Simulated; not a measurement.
## AlRu (Pm-3m): optical mode 1 T1u, moving along [110] against strain, fitted and tested on a withheld row

System: AlRu (Pm-3m), 1 Al and 1 Ru in the cell. From the study “AlRu (Pm-3m) under uniaxial strain along [110]”.

Method: DFT PBEsol, scalar-relativistic, plane waves, PAW; PAW set soft_1. Settings shared by all rows: cutoff 420 eV. These are harmonic frequencies at zero temperature: anharmonic shifts, linewidths and thermal expansion are left out. The runs are without spin polarisation, although the cell has an odd electron count. The PAW files were made for PBE; the program adapts parts of them to the functional of the run, but their partial waves stay those of PBE, an approximation that was not tested in this session. Only the zone centre was solved, so an instability at another wavevector cannot show here.

Optical modes are counted from below at rest and tracked from member to member by their patterns, and modes that stay within 0.3 cm⁻¹ of each other stand once; labels, where given, are those at rest; the edges not held and the atoms are relaxed in each cell; all runs use 16×16×16 k points and Methfessel-Paxton smearing of 0.2 eV.

Results; the value marked ? is withheld:

| strain (%) | optical mode 1 T1u, moving along [110] (cm⁻¹) |
| --- | --- |
| -4 | 358.71 |
| -3 | 349.97 |
| -2 | 340.81 |
| -1 | ? |
| 0 | 321.47 |
| 1 | 311.33 |
| 2 | 300.91 |
| 3 | 290.23 |
| 4 | 279.27 |

Q: What optical mode 1 T1u, moving along [110] should the row at strain = -1 % hold? Fit a suitable law to the other rows.

**Law.** A mode that keeps its pattern shifts smoothly with strain, linearly at first; a cubic holds the slope and its change. In symbols, ω = c0 + c1 x + c2 x² + c3 x³, x in %, with optical mode 1 T1u, moving along [110] in cm⁻¹.

**Fit.** Least squares on 8 rows gives c0 = 321.479, c1 = -9.9913, c2 = -0.15501 and c3 = 0.003833.

| strain (%) | computed | fit | computed − fit |
| --- | --- | --- | --- |
| -4 | 358.71 | 358.719 | -0.009 |
| -3 | 349.97 | 349.954 | 0.016 |
| -2 | 340.81 | 340.811 | -0.001 |
| 0 | 321.47 | 321.479 | -0.009 |
| 1 | 311.33 | 311.337 | -0.007 |
| 2 | 300.91 | 300.907 | 0.003 |
| 3 | 290.23 | 290.214 | 0.016 |
| 4 | 279.27 | 279.279 | -0.009 |

At zero strain the mode shifts by -9.99 cm⁻¹, or -3.11 %, for each percent of strain.

**Prediction.** At strain = -1 % the law predicts 331.311 cm⁻¹. The computed value is 331.29 cm⁻¹, 0.021 below the prediction (under 0.1 % of it). The row lies between fitted rows, so this is an interpolation. The miss is 2.1 times the rms residual of the fit, 0.010.

Wall times in the study that this comes from, which may hold more runs than are used here (PBEsol, AlRu, 2 atoms, cutoff 420 eV), all on 4 threads of Intel Xeon Platinum 8488C (Sapphire Rapids), shared host:

| run | k-mesh | runs | wall time |
| --- | --- | --- | --- |
| cell relaxation | 14×14×14 | 1 | 2.4 s |
| cell relaxation | 16×16×16 | 9 | 2.8 to 12 s each |
| DFPT phonons | 16×16×16 | 9 | 7.7 to 30 s each |

[Hosts, paths, dates, database ids (printed as entryN), source tags and the programs' standing remarks are cut or masked in the printed files.]
